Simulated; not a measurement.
# Li_i (void) in ZnO (P6_3mc), charge 0

One charge state (0) of a interstitial in ZnO (P6_3mc), run in a cell of 72 host atoms with 1 Li put in.

Calculated with an electronic-structure code; plane-wave PAW DFT, r2SCAN; relaxation and single points of a defect supercell.

## 1. The starting structure

The cell holds 73 atoms: 36 Zn, 36 O and 1 Li. Its edges and angles: a = 9.705 Å, b = 9.705 Å, c = 10.424 Å, α = 90.0°, β = 90.0°, γ = 120.0°. It derives from ZnO (space group P6_3mc). Nearest the centre at fractional (0.667, 0.667, 0.095): Li73 at 0.00 Å, O68 at 2.11 Å, O60 at 2.11 Å, Zn66 at 2.11 Å, O36 at 2.11 Å, Zn58 at 2.11 Å, Zn34 at 2.11 Å, Zn65 at 2.47 Å.

Coordinates:

```xyz
73
Lattice="9.7047 0.0000 0.0000 -4.8523 8.4045 0.0000 0.0000 0.0000 10.4244" Properties=species:S:1:pos:R:3 pbc="T T T"
Zn    1.6174    0.9338    2.6083
Zn    0.0000    1.8677    0.0022
O     1.6174    0.9338    4.5862
O     0.0000    1.8677    1.9801
Zn    1.6174    0.9338    7.8205
Zn    0.0000    1.8677    5.2144
O     1.6174    0.9338    9.7984
O     0.0000    1.8677    7.1923
Zn    0.0000    3.7353    2.6083
Zn   -1.6174    4.6692    0.0022
O     0.0000    3.7353    4.5862
O    -1.6174    4.6692    1.9801
Zn    0.0000    3.7353    7.8205
Zn   -1.6174    4.6692    5.2144
O     0.0000    3.7353    9.7984
O    -1.6174    4.6692    7.1923
Zn   -1.6174    6.5368    2.6083
Zn   -3.2349    7.4707    0.0022
O    -1.6174    6.5368    4.5862
O    -3.2349    7.4707    1.9801
Zn   -1.6174    6.5368    7.8205
Zn   -3.2349    7.4707    5.2144
O    -1.6174    6.5368    9.7984
O    -3.2349    7.4707    7.1923
Zn    4.8523    0.9338    2.6083
Zn    3.2349    1.8677    0.0022
O     4.8523    0.9338    4.5862
O     3.2349    1.8677    1.9801
Zn    4.8523    0.9338    7.8205
Zn    3.2349    1.8677    5.2144
O     4.8523    0.9338    9.7984
O     3.2349    1.8677    7.1923
Zn    3.2349    3.7353    2.6083
Zn    1.6174    4.6692    0.0022
O     3.2349    3.7353    4.5862
O     1.6174    4.6692    1.9801
Zn    3.2349    3.7353    7.8205
Zn    1.6174    4.6692    5.2144
O     3.2349    3.7353    9.7984
O     1.6174    4.6692    7.1923
Zn    1.6174    6.5368    2.6083
Zn    0.0000    7.4707    0.0022
O     1.6174    6.5368    4.5862
O     0.0000    7.4707    1.9801
Zn    1.6174    6.5368    7.8205
Zn    0.0000    7.4707    5.2144
O     1.6174    6.5368    9.7984
O     0.0000    7.4707    7.1923
Zn    8.0872    0.9338    2.6083
Zn    6.4698    1.8677    0.0022
O     8.0872    0.9338    4.5862
O     6.4698    1.8677    1.9801
Zn    8.0872    0.9338    7.8205
Zn    6.4698    1.8677    5.2144
O     8.0872    0.9338    9.7984
O     6.4698    1.8677    7.1923
Zn    6.4698    3.7353    2.6083
Zn    4.8523    4.6692    0.0022
O     6.4698    3.7353    4.5862
O     4.8523    4.6692    1.9801
Zn    6.4698    3.7353    7.8205
Zn    4.8523    4.6692    5.2144
O     6.4698    3.7353    9.7984
O     4.8523    4.6692    7.1923
Zn    4.8523    6.5368    2.6083
Zn    3.2349    7.4707    0.0022
O     4.8523    6.5368    4.5862
O     3.2349    7.4707    1.9801
Zn    4.8523    6.5368    7.8205
Zn    3.2349    7.4707    5.2144
O     4.8523    6.5368    9.7984
O     3.2349    7.4707    7.1923
Li    3.2349    5.6030    0.9911
```

The host's dielectric constants go in as inputs: (5.30, 5.30, 5.34) for the electrons alone, (10.07, 10.07, 10.93) with the ions, from a response run on this crystal (DFPT, PBEsol) at that run's own cell.

The cell's shortest repeat is 9.7 Å.

The total moment is held at 1 μB.

## 2. Relaxation, r2SCAN

Each atom starts 0.05 Å or so off its site in a random direction: a symmetric start keeps its symmetry, and would miss off-centre moves and Jahn–Teller distortions. Forces are taken at one point at (¼, ¼, ¼). The electron count is odd, so at least one spin is unpaired; this run locks the moment at 1 μB.

Contents of q0_M1.relax/input.yaml:

```yaml
crystal:
  lattice:
    - [3.23489549, 0.0, 0.0]
    - [-1.61744775, 2.80150168, 0.0]
    - [0.0, 0.0, 5.2122085]
  atoms:
    - { symbol: Zn, position: [0.66666667, 0.33333333, 0.50041752] }
    - { symbol: Zn, position: [0.33333333, 0.66666667, 0.00041752] }
    - { symbol: O, position: [0.66666667, 0.33333333, 0.87989248] }
    - { symbol: O, position: [0.33333333, 0.66666667, 0.37989248] }
  supercell: [3, 3, 2]
  defects:
    - { interstitial: { symbol: Li, position: [0.666667, 0.666667, 0.095078] } }
basis:
  ecutwfc: 500
  xc_grid: 2
hamiltonian:
  xc: r2scan
  pseudopotentials: { kind: paw, paw: { folder: soft_1 } }
kpoints:
  mp_grid: { grid: [1, 1, 1], shift: [0.25, 0.25, 0.25] }
magnetization:
  spin_polarized: true
  initial_magnetization: 1
  spin_locking: { lock_magnetization: hard }
scf:
  occupations: { method: fixed }
  max_iter: 80
output:
  forces: true
  charged_corrections: { epsilon: [5.3, 5.3, 5.34], static_epsilon: [10.07, 10.07, 10.93] }
relax:
  f_tol: 0.02
  max_steps: 80
  random_displacement: { amplitude: 0.05, seed: 3991 }
checkpoint:
  write: "../q0_M1.relax.run"
  compress: false
  write_wavefunctions: true
  write_every: 100000
```

The run is started by

```bash
$ dft run input.yaml --threads 4 --pin off --max-ram 15073MiB --backend cpu --events-out ev --progress --plain --runs-dir out
```

Numbers of over 12 decimals in the logs are rounded to 6 here.

What it wrote:

```text
[... repeated set-up lines and file paths are left out, and long positions are rounded to six places ...]
Warning: This run holds its total moment fixed (magnetization.spin_locking.lock_magnetization: hard) and mixes its density by anderson or broyden (scf.mixing.algorithm, typed or taken by auto). [...]
Engine: dft, aarch64-unknown-linux-gnu
Pseudopotentials: kind: paw
Pseudopotential: Zn, paw, valence charge 12, recommended cutoff 500 eV (meta_gga), soft_1/Zn.paw
Pseudopotential: O, paw, valence charge 6, recommended cutoff 500 eV (meta_gga), soft_1/O.paw
Pseudopotential: Li, paw, valence charge 3, recommended cutoff 500 eV (meta_gga), soft_1/Li.paw
Functional definition: r2SCAN
  parameter k0 = 0.174
  parameter k1 = 0.065
  parameter a1 = 4.9479
  exchange = r2scan_x(k0 = k0, k1 = k1, a1 = a1)
  correlation = r2scan_c
Crystal: 73 atoms, lattice volume = 850.248 Å³
Basis set: ecut = 500 eV, 21561 PW (Γ), exchange–correlation on 144×144×160 points (8 copies of the dense FFT grid, shifted against one another)
Bands: 399, of which v1, the nominal top of the filled ones, is band 326 counted from 1 (325 counted from 0)
Symmetry: 1 space group operations
k-points: 1
Non-local potential: Zn, projectors of the file, l = 0: 2, l = 1: 2, l = 2: 3, l = 3: 1
Non-local potential: O, projectors of the file, l = 0: 2, l = 1: 2, l = 2: 1
Non-local potential: Li, projectors of the file, l = 0: 3, l = 1: 2, l = 2: 1
PAW form: soft (Blöchl's): semilocal exchange-correlation on the pseudo side does not see the compensation charge
PAW frozen core: Zn, regenerated for the run's functional (the file was generated under x = pbe(κ = 0.804, μ = 0.219515), c = pbe(β = 0.066725))
PAW frozen core: O, regenerated for the run's functional (the file was generated under x = pbe(κ = 0.804, μ = 0.219515), c = pbe(β = 0.066725))
PAW one-centre angular grid: Zn, 590 points (default); XC on 160 Gauss nodes
PAW one-centre angular grid: O, 302 points (default); XC on 160 Gauss nodes
PAW one-centre angular grid: Li, 302 points (default); XC on 295 of its mesh's 2161 points in the sphere
Initial density: superposition of atomic densities (chi_scale 0.1, normalization cell, long waves kept (reshape's long-wave potential 0.18 eV rms))
Starting moments: Σ|m| = 1 μB on 73 of 73 sites
Initial wavefunctions: pseudopotential atomic-orbital guess
Functional: x = r2scan, c = r2scan; τ floored in thin density (d = 2e-4 eV/Å³)
SCF iter   1: F=—  HF=-140438.925832 eV  |F-HF|=—  |Δ(HF+E_count)|=         —  Δρ=6.36e-2 (↑6.12e-2 ↓6.36e-2)  dr2=7.02e1  dr2_τ=3.74e-1  dr2_m=1.59e-2  M=1.000 μB ∫|m|=1.000 μB  β_m=1.20  ethr=3.10e-3  ⟨swp⟩=5.0  Hψ=2912  notcnv=0  defer=142
preconditioner: auto → Resta (q_TF=auto, 2.610 Å⁻¹)  ε∞=5.7  [insulator: Δε(μ)=0.831 eV  Ē_g=14.936 eV  n_scr=242 (ndim 8)  ℏωp=32.4 eV  f_vac=0.000  ε∞_Penn≈5.7]
spin=Collinear: Resta preconditioning applied to the charge; magnetization (m = ρ↑ − ρ↓) channel mixes plain (no charge-response kernel on spin).
SCF iter   2: F=—  HF=-140423.505266 eV  |F-HF|=—  |Δ(HF+E_count)|=    1.54e1  Δρ=3.31e-2 (↑3.31e-2 ↓3.28e-2)  dr2=2.26e1  dr2_τ=8.80e-2  dr2_m=3.63e-4  M=1.000 μB ∫|m|=1.033 μB  β_m=1.20  ethr=3.10e-3  ⟨swp⟩=2.0  Hψ=1454  notcnv=0  defer=140  κ⁻¹=1.0e0(r=1)
SCF iter   3: F=—  HF=-140420.794925 eV  |F-HF|=—  |Δ(HF+E_count)|=    2.71e0  Δρ=8.70e-3 (↑8.61e-3 ↓8.70e-3)  dr2=2.74e0  dr2_τ=1.40e-2  dr2_m=9.66e-4  M=1.000 μB ∫|m|=1.050 μB  β_m=1.20  ethr=3.10e-3  ⟨swp⟩=2.0  Hψ=1259  notcnv=0  defer=140  κ⁻¹=1.4e-2(r=2)
SCF iter   4: F=—  HF=-140420.339320 eV  |F-HF|=—  |Δ(HF+E_count)|=   4.56e-1  Δρ=4.26e-3 (↑4.01e-3 ↓4.26e-3)  dr2=4.49e-1  dr2_τ=5.84e-3  dr2_m=1.60e-3  M=1.000 μB ∫|m|=1.047 μB  β_m=1.20  ethr=4.21e-4  ⟨swp⟩=2.0  Hψ=1348  notcnv=0  defer=142  κ⁻¹=7.4e-3(r=3)
SCF iter   5: F=—  HF=-140420.672952 eV  |F-HF|=—  |Δ(HF+E_count)|=   3.34e-1  Δρ=3.79e-3 (↑3.79e-3 ↓3.66e-3)  dr2=2.01e-1  dr2_τ=1.45e-3  dr2_m=8.55e-5  M=1.000 μB ∫|m|=1.050 μB  β_m=1.20  ethr=6.89e-5  ⟨swp⟩=3.0  Hψ=1246  notcnv=0  defer=143  κ⁻¹=6.5e-4(r=4)
SCF iter   6: F=—  HF=-140420.737580 eV  |F-HF|=—  |Δ(HF+E_count)|=   6.46e-2  Δρ=8.60e-4 (↑5.84e-4 ↓8.60e-4)  dr2=1.60e-2  dr2_τ=1.74e-4  dr2_m=5.48e-4  M=1.000 μB ∫|m|=1.050 μB  β_m=1.20  ethr=3.08e-5  ⟨swp⟩=4.0  Hψ=1319  notcnv=0  defer=143  κ⁻¹=2.1e-4(r=5)
SCF iter   7: F=—  HF=-140420.726734 eV  |F-HF|=—  |Δ(HF+E_count)|=   1.08e-2  Δρ=4.87e-4 (↑4.87e-4 ↓4.87e-4)  dr2=4.05e-3  dr2_τ=4.04e-5  dr2_m=1.20e-5  M=1.000 μB ∫|m|=1.049 μB  β_m=1.20  ethr=2.45e-6  ⟨swp⟩=2.0  Hψ=1243  notcnv=0  defer=143  κ⁻¹=3.2e-5(r=6)
SCF iter   8: F=—  HF=-140420.733848 eV  |F-HF|=—  |Δ(HF+E_count)|=   7.11e-3  Δρ=3.50e-4 (↑3.50e-4 ↓3.27e-4)  dr2=1.14e-3  dr2_τ=1.29e-5  dr2_m=4.73e-6  M=1.000 μB ∫|m|=1.049 μB  β_m=1.20  ethr=6.23e-7  ⟨swp⟩=2.0  Hψ=1379  notcnv=0  defer=143  κ⁻¹=1.2e-5(r=7)
SCF iter   9: F=—  HF=-140420.742875 eV  |F-HF|=—  |Δ(HF+E_count)|=   9.03e-3  Δρ=3.36e-4 (↑3.36e-4 ↓3.29e-4)  dr2=1.85e-3  dr2_τ=4.58e-6  dr2_m=3.60e-7  M=1.000 μB ∫|m|=1.048 μB  β_m=1.20  ethr=1.75e-7  ⟨swp⟩=2.0  Hψ=1421  notcnv=0  defer=143  κ⁻¹=1.1e-6(r=8)
SCF iter  10: F=—  HF=-140420.741954 eV  |F-HF|=—  |Δ(HF+E_count)|=   9.22e-4  Δρ=1.96e-4 (↑1.96e-4 ↓1.92e-4)  dr2=7.18e-4  dr2_τ=1.76e-6  dr2_m=3.04e-8  M=1.000 μB ∫|m|=1.048 μB  β_m=1.20  ethr=1.75e-7  ⟨swp⟩=1.0  Hψ=662  notcnv=0  defer=143  κ⁻¹=1.7e-7(r=8)
SCF iter  11: F=—  HF=-140420.741381 eV  |F-HF|=—  |Δ(HF+E_count)|=   5.73e-4  Δρ=9.90e-5 (↑9.90e-5 ↓9.18e-5)  dr2=1.83e-4  dr2_τ=5.35e-7  dr2_m=4.10e-7  M=1.000 μB ∫|m|=1.048 μB  β_m=1.20  ethr=1.10e-7  ⟨swp⟩=2.0  Hψ=1232  notcnv=0  defer=143  κ⁻¹=1.5e-6(r=8)
SCF iter  12: F=—  HF=-140420.741184 eV  |F-HF|=—  |Δ(HF+E_count)|=   1.98e-4  Δρ=1.26e-5 (↑1.26e-5 ↓1.19e-5)  dr2=3.00e-6  dr2_τ=3.90e-8  dr2_m=3.54e-8  M=1.000 μB ∫|m|=1.048 μB  β_m=1.20  ethr=2.82e-8  ⟨swp⟩=2.0  Hψ=1208  notcnv=0  defer=143  κ⁻¹=3.1e-6(r=8)
SCF iter  13: F=-140420.741184 eV  HF=-140420.741183 eV  |F-HF|=1.66e-6  |Δ(HF+E_count)|=   9.11e-7  Δρ=7.50e-6 (↑7.33e-6 ↓7.50e-6)  dr2=7.40e-7  dr2_τ=1.63e-8  dr2_m=1.66e-9  M=1.000 μB ∫|m|=1.048 μB  ethr=4.60e-10  ⟨swp⟩=3.0  Hψ=2042  notcnv=0
SCF 1 converged in 13 iterations: F = -140420.741184 eV  dr2 = 7.40e-7
  greatest PAW one-centre occupation: 0.999 electrons in one spin orbital (limit 2), on the Li atom at site 72 (counted from 0), in its partial waves of l = 0
relax step   1: F+E_penalty+E_count = -140420.74118445 eV  Δ(F+E_penalty+E_count) = +0.000e0 eV  max|allowed force component| = 2.639e0 eV/Å  Δτ_max = 0.0000 Å  (13 SCF iters, dr2 threshold 1.00e-5 eV, accepted)
[...]
relax step   4: F+E_penalty+E_count = -140422.88393714 eV  Δ(F+E_penalty+E_count) = -1.749e-2 eV  max|allowed force component| = 3.146e-2 eV/Å  Δτ_max = 0.0595 Å  (8 SCF iters, dr2 threshold 2.89e-6 eV, accepted)
relax step   5: F+E_penalty+E_count = -140422.88313481 eV  Δ(F+E_penalty+E_count) = +8.023e-4 eV  max|allowed force component| = 5.632e-2 eV/Å  Δτ_max = 0.0111 Å  (9 SCF iters, rejected (line search))
SCF iter   1: F=—  HF=-140422.882940 eV  |F-HF|=—  |Δ(HF+E_count)|=         —  Δρ=2.46e-4 (↑2.35e-4 ↓2.46e-4)  dr2=8.78e-4  dr2_τ=2.22e-3  dr2_m=1.43e-6  M=1.000 μB ∫|m|=1.045 μB  β_m=1.20  ethr=1.49e-6  ⟨swp⟩=5.0  Hψ=1804  notcnv=0  defer=143
SCF iter   2: F=—  HF=-140422.883768 eV  |F-HF|=—  |Δ(HF+E_count)|=   8.28e-4  Δρ=1.67e-4 (↑1.67e-4 ↓1.65e-4)  dr2=3.62e-4  dr2_τ=3.35e-6  dr2_m=6.08e-8  M=1.000 μB ∫|m|=1.045 μB  β_m=1.20  ethr=1.35e-7  ⟨swp⟩=2.0  Hψ=1525  notcnv=0  defer=143  κ⁻¹=1.0e0(r=1)
SCF iter   3: F=—  HF=-140422.883734 eV  |F-HF|=—  |Δ(HF+E_count)|=   3.42e-5  Δρ=9.79e-5 (↑9.60e-5 ↓9.79e-5)  dr2=1.26e-4  dr2_τ=1.24e-6  dr2_m=4.25e-8  M=1.000 μB ∫|m|=1.045 μB  β_m=1.20  ethr=5.56e-8  ⟨swp⟩=1.0  Hψ=662  notcnv=0  defer=136  κ⁻¹=2.6e-2(r=2)
SCF iter   4: F=—  HF=-140422.883747 eV  |F-HF|=—  |Δ(HF+E_count)|=   1.27e-5  Δρ=1.23e-5 (↑1.23e-5 ↓1.19e-5)  dr2=5.59e-6  dr2_τ=4.45e-8  dr2_m=2.44e-8  M=1.000 μB ∫|m|=1.045 μB  β_m=1.20  ethr=1.93e-8  ⟨swp⟩=2.0  Hψ=1284  notcnv=0  defer=136  κ⁻¹=9.3e-4(r=3)
SCF iter   5: F=—  HF=-140422.884438 eV  |F-HF|=—  |Δ(HF+E_count)|=   6.91e-4  Δρ=8.13e-6 (↑8.12e-6 ↓8.13e-6)  dr2=3.11e-6  dr2_τ=1.86e-8  dr2_m=3.64e-9  M=1.000 μB ∫|m|=1.045 μB  β_m=1.20  ethr=8.59e-10  ⟨swp⟩=1.5  Hψ=663  notcnv=0  defer=136  κ⁻¹=2.4e-4(r=4)
SCF iter   6: F=—  HF=-140422.884439 eV  |F-HF|=—  |Δ(HF+E_count)|=   6.75e-7  Δρ=3.88e-6 (↑3.69e-6 ↓3.88e-6)  dr2=8.05e-7  dr2_τ=3.97e-9  dr2_m=7.68e-9  M=1.000 μB ∫|m|=1.045 μB  β_m=1.20  ethr=4.77e-10  ⟨swp⟩=2.0  Hψ=1233  notcnv=0  defer=136  κ⁻¹=6.6e-5(r=5)
SCF iter   7: F=—  HF=-140422.884438 eV  |F-HF|=—  |Δ(HF+E_count)|=   1.05e-7  Δρ=1.66e-6 (↑1.66e-6 ↓1.65e-6)  dr2=6.36e-8  dr2_τ=6.66e-10  dr2_m=2.00e-9  M=1.000 μB ∫|m|=1.045 μB  β_m=1.20  ethr=1.54e-11  ⟨swp⟩=2.0  Hψ=2695  notcnv=0  κ⁻¹=2.3e-5(r=6)
SCF iter   8: F=-140422.884439 eV  HF=-140422.884438 eV  |F-HF|=4.39e-8  |Δ(HF+E_count)|=   2.54e-8  Δρ=1.17e-6 (↑1.17e-6 ↓1.17e-6)  dr2=2.44e-8  dr2_τ=2.17e-10  dr2_m=3.23e-11  M=1.000 μB ∫|m|=1.045 μB  ethr=9.77e-12  ⟨swp⟩=3.0  Hψ=1971  notcnv=0
SCF 6 converged in 8 iterations: F = -140422.884439 eV  dr2 = 2.44e-8
relax step   6: F+E_penalty+E_count = -140422.88443850 eV  Δ(F+E_penalty+E_count) = -5.014e-4 eV  max|allowed force component| = 3.429e-3 eV/Å  Δτ_max = 0.0042 Å  (8 SCF iters, accepted)
NSCF: frozen V_eff on 1 k-points
the band table was solved once a step of the walk had ended and its energy, with any forces and stress, was formed, with the checks that follow a solve (3123 applications of the Hamiltonian). They found nothing against the state; [...]
iter 1 solved again at ethr=3.74e-12 eV; its pass at ethr=3.10e-3 eV (dr2=2.44e-8 eV) is discarded
SCF iter   1: F=—  HF=-140422.884438 eV  |F-HF|=—  |Δ(HF+E_count)|=         —  Δρ=1.17e-6 (↑1.17e-6 ↓1.17e-6)  dr2=2.44e-8  dr2_τ=2.16e-10  dr2_m=3.26e-11  M=1.000 μB ∫|m|=1.045 μB  β_m=1.20  ethr=3.74e-12  ⟨swp⟩=3.0  Hψ=2968  notcnv=0
SCF iter   2: F=-140422.884439 eV  HF=-140422.884438 eV  |F-HF|=2.26e-8  |Δ(HF+E_count)|=   2.42e-8  Δρ=8.92e-7 (↑8.90e-7 ↓8.92e-7)  dr2=1.57e-8  dr2_τ=1.18e-10  dr2_m=1.30e-12  M=1.000 μB ∫|m|=1.045 μB  ethr=3.74e-12  ⟨swp⟩=2.0  Hψ=1457  notcnv=0
SCF 7 converged in 2 iterations: F = -140422.884439 eV  dr2 = 1.57e-8
NSCF: frozen V_eff on 1 k-points
the band table was solved once a step of the walk had ended and its energy, with any forces and stress, was formed, with the checks that follow a solve (2242 applications of the Hamiltonian). They found nothing against the state; [...]
SCF converged after 2 iterations
Stability not checked: this state was not tested for a lower state beside it, because the mixer in use, unlike msr1, does not test its closes by its own steps (another_mixer; see scf.mixing.algorithm and scf.lower_state_search)
Magnetization: 1.0000 μB (326.0000 up, 325.0000 down)
Absolute magnetization: 1.0585 μB (∫|ρ↑−ρ↓|, with the PAW one-centre terms)
Spin contamination: 0.0002 ħ² per cell (⟨S²⟩ above its minimum at these occupations)
Per-site moments (μB) at R_I (Å): [(0.00187465, 0.810855), (0.00180477, 0.808353), (0.010815, 0.811998), [... 70 left out ...]
Free energy (F): -140422.884439 eV
Harris-Foulkes:  -140422.884438 eV  (|F-HF|=2.26e-8)
Internal energy: -140422.884439 eV  (E = F + TS)
E sigma→0 (E₀):  -140422.884439 eV
Fermi energy:    9.538815 (↑ 9.538815, ↓ 6.794354) eV
--- Per-component energies (eV) ---
  E_band       = 828.610479
  E_kinetic    = 11366.446571
  E_local      = -79900.776827  (includes V_loc(G=0)·N_el)
  E_nonlocal   = 31790.025471
  E_hartree    = 30117.746868
  E_xc         = -5058.336103
  E_vxc        = -5505.034489  (∫ρ·V_xc dr)
  E_paw        = -75027.731718  (= ΣΔE_a)
  E_vpaw       = -17481.675025  (= ΣTr[D̂ρ^β])
  E_aug_tail   = 0.011983  (compensation charges beyond the density's cutoff)
  E_vtau       = 324.118462  (kinetic-family band-sum trace: ∫τ·v_τ [+ j·A + Jᵃ·Aᵃ] dr)
  E_ewald      = -53702.546597
  E_core_change = -7.724088  (= ΣΔE_core)
  E_smearing   = -0.000000  (= −TS)
  E_closure    = -0.000000  (closes the sum)
  Σ components = -140422.884439   (vs F -140422.884439, Δ=0.00e0)
--- Forces (eV/Å), atoms counted from 1 ---
  atom   1  Zn     0.00060765    -0.00050126    -0.00185255
  atom   2  Zn    -0.00167910     0.00109176    -0.00016924
  [... 30 atoms left out ...]
  atom  33  Zn    -0.00131097     0.00116637    -0.00252473
  atom  34  Zn    -0.00134167     0.00032454     0.00206647
  [... 1 atom left out ...]
  atom  36  O      0.00136753     0.00015074    -0.00049686
  [... 4 atoms left out ...]
  atom  41  Zn    -0.00131047    -0.00048461    -0.00142305
  [... 16 atoms left out ...]
  atom  58  Zn    -0.00010975     0.00011685     0.00090407
  [... 1 atom left out ...]
  atom  60  O     -0.00086292     0.00019595     0.00036826
  [... 4 atoms left out ...]
  atom  65  Zn     0.00024786     0.00161698    -0.00082577
  atom  66  Zn    -0.00091387    -0.00013299     0.00176956
  [... 1 atom left out ...]
  atom  68  O      0.00097287    -0.00176389     0.00022827
  [... 4 atoms left out ...]
  atom  73  Li     0.00061794    -0.00079681     0.00157833
  max |Σ_I F_I| component: 4.87e-3 eV/Å
--- Band table (eV) ---
  k-point 0 ↑: bands = ["-38.8649", "-12.0659", "-11.9562", "-11.9255", [... 391 left out ...] "17.8044", "17.8466", "17.8782", "18.0385"]
  k-point 0 ↓: bands = ["-38.8607", "-12.0426", "-11.9329", "-11.9022", [... 391 left out ...] "17.8390", "17.8787", "17.9094", "18.0724"]
--- Relaxed structure (6 steps of the walk, 5 accepted, 0 SCFs on fresh bases) ---
  F+E_penalty+E_count = -140422.88443850 eV   max|allowed force component| = 3.429e-3 eV/Å
  atoms:
    - { symbol: Zn, position: [0.221708, 0.111067, 0.250962] }
    - { symbol: Zn, position: [0.111480, 0.221433, 0.000557] }
    [... 30 atoms left out ...]
    - { symbol: Zn, position: [0.549081, 0.432162, 0.259462] }
    - { symbol: Zn, position: [0.429134, 0.548158, -0.009630] }
    [... 1 atom left out ...]
    - { symbol: O, position: [0.454431, 0.560929, 0.186158] }
    [... 4 atoms left out ...]
    - { symbol: Zn, position: [0.549033, 0.783808, 0.259470] }
    [... 16 atoms left out ...]
    - { symbol: Zn, position: [0.784859, 0.548034, -0.009573] }
    [... 1 atom left out ...]
    - { symbol: O, position: [0.772219, 0.560638, 0.186279] }
    [... 4 atoms left out ...]
    - { symbol: Zn, position: [0.900611, 0.783699, 0.259531] }
    - { symbol: Zn, position: [0.784727, 0.903728, -0.009715] }
    [... 1 atom left out ...]
    - { symbol: O, position: [0.771857, 0.878256, 0.186158] }
    [... 4 atoms left out ...]
    - { symbol: Li, position: [0.666421, 0.666524, 0.118674] }
```

Wall time 8.2 min (4 threads of Arm Neoverse V1, shared host); peak memory 5.1 GiB.

The steps of the relaxation:

| step | energy less that of the first step (eV) | largest force component (eV/Å) |
| --- | --- | --- |
| 1 | 0.0000 | 2.6391 |
| 2 | -1.2622 | 1.6405 |
| 3 | -2.1253 | 0.2150 |
| 4 | -2.1428 | 0.0315 |
| 5 | -2.1420 | 0.0563 |
| 6 | -2.1433 | 0.0034 |

Relaxation step 5 was tried and not accepted.

The atoms that moved most (Å, from the sites as typed, ahead of the random displacement, the mean shift of all atoms taken out):

| atom | dx | dy | dz | length |
| --- | --- | --- | --- | --- |
| Li73 | 0.002 | 0.000 | 0.244 | 0.244 |
| Zn66 | -0.001 | 0.126 | -0.105 | 0.164 |
| Zn58 | 0.109 | -0.062 | -0.104 | 0.163 |
| Zn34 | -0.109 | -0.061 | -0.104 | 0.163 |
| Zn65 | 0.089 | 0.051 | 0.095 | 0.140 |
| Zn41 | -0.089 | 0.052 | 0.095 | 0.140 |
| Zn33 | 0.001 | -0.102 | 0.095 | 0.139 |
| O68 | -0.002 | -0.088 | -0.041 | 0.098 |

The largest force component ends at 0.0034 eV/Å, within the tolerance of 0.02 eV/Å. The energy fell by 2.14 eV, counted from the randomly displaced start.

Neighbours of Li73 at the end:

| atom | distance (Å) |
| --- | --- |
| O68 | 1.914 |
| O60 | 1.914 |
| O36 | 1.916 |
| Zn58 | 2.398 |
| Zn66 | 2.401 |
| Zn34 | 2.401 |
| Zn65 | 2.456 |
| Zn33 | 2.456 |
| Zn41 | 2.458 |

[end of part 1 of 2]

[Logs are printed without paths, hosts, clocks, repeated set-up lines and the standing remarks that a program may print on its own settings, such as how far it seeks lower states.]

[Hosts, paths, dates, database ids (printed as entryN), source tags and the programs' standing remarks are cut or masked in the printed files.]

[A defect's name tells the site on which it was built; relaxed atoms can leave that site.]

[For some hosts the program warned that the k-mesh of the response run may be too coarse for force constants and the static dielectric constant; such warnings are not shown here.]
